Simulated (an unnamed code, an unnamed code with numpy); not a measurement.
# BaC2: Seebeck coefficient, 600 K against p-type doping, fitted and tested on a withheld row

System: BaC2, 1 Ba and 2 C in the cell, space group R-3m. Cell as run: a = 3.826, b = 3.826, c = 3.826 Å, angles 83.3, 83.3, 83.3°, 3 atoms. From the study “Band extrema and thermoelectric coefficients of BaC2”.

Method: DFT PBEsol, scalar-relativistic, plane waves, PAW; PAW set soft_1 (unnamed code). Settings shared by all rows: cutoff 420 eV. Semilocal functionals usually give gaps that are too small, and light masses that are too light along with them. Spin–orbit coupling is left out, which can shift and split bands of the heavier elements.

Boltzmann transport in rigid bands with a constant relaxation time, without phonon drag. Mean of the diagonal.

Results; the value marked ? is withheld:

| p-type doping (cm⁻³) | Seebeck coefficient, 600 K (μV/K) |
| --- | --- |
| 1.000e17 | ? |
| 1.000e18 | 702.2 |
| 3.000e18 | 607.6 |
| 1.000e19 | 504.1 |
| 3.000e19 | 409.9 |
| 1.000e20 | 308.0 |
| 3.000e20 | 218.4 |
| 1.000e21 | 129.4 |

**Question.** What Seebeck coefficient, 600 K should the row at p-type doping = 1.000e17 cm⁻³ hold? Fit a suitable law to the other rows.

**Law.** For a non-degenerate semiconductor the Seebeck coefficient moves by (k/e) ln 10 = 198 μV/K for each decade of carriers, a straight line in log10 n. Only rows with |S| over 200 μV/K (a picked bound, near the onset of degeneracy) and past any maximum of |S| are used. In symbols, S = c0 + c1 log10 n, with Seebeck coefficient, 600 K in μV/K.

**Fit.** Least squares on 6 rows: the means are 19.2385 for log10 n and 458.367 for the value; the sums about the means are Sxx = 4.34129 and Sxy = -849.798. So c1 = Sxy/Sxx = -195.748 and c0 = 458.367 − c1 × 19.2385 = 4224.26.

| p-type doping (cm⁻³) | log10 n | computed | fit | computed − fit |
| --- | --- | --- | --- | --- |
| 1.000e18 | 18 | 702.2 | 700.80 | 1.40 |
| 3.000e18 | 18.477 | 607.6 | 607.42 | 0.18 |
| 1.000e19 | 19 | 504.1 | 505.05 | -0.95 |
| 3.000e19 | 19.477 | 409.9 | 411.68 | -1.78 |
| 1.000e20 | 20 | 308.0 | 309.30 | -1.30 |
| 3.000e20 | 20.477 | 218.4 | 215.93 | 2.47 |

The slope is -196 μV/K a decade, 99 % of the non-degenerate 198.

**Prediction.** At p-type doping = 1.000e17 cm⁻³, log10 n = 17, so the law predicts 896.54 μV/K. The computed value is 897.7 μV/K, 1.16 above the prediction (0.1 % of it). The row lies beyond the fitted rows, so this is an extrapolation. The miss is smaller than the rms residual of the fit, 1.52.

Measured cost of this study's runs, whether or not they are used above (unnamed code, PBEsol, BaC2, 3 atoms, cutoff 420 eV), all on 4 threads of Arm Neoverse V1, shared host:

| run | k-mesh | dense mesh | runs | wall time |
| --- | --- | --- | --- | --- |
| SCF | 6×6×6 | – | 1 | 1.6 s |
| cell relaxation | 9×9×9 | – | 2 | 5.7 to 14 s each |
| SCF, dense-mesh levels and bands, from a saved state | 9×9×9 | 12×12×12 | 1 | 4.2 s |
| SCF and states at listed k-points, from a saved state | 9×9×9 | – | 1 | 3.1 s |

Each time is that of one step. Some steps read the files of earlier runs, which need not all be listed here.

[Hosts, paths, dates, database ids (printed as entryN), source tags and the programs' standing remarks are cut or masked in the printed files.]
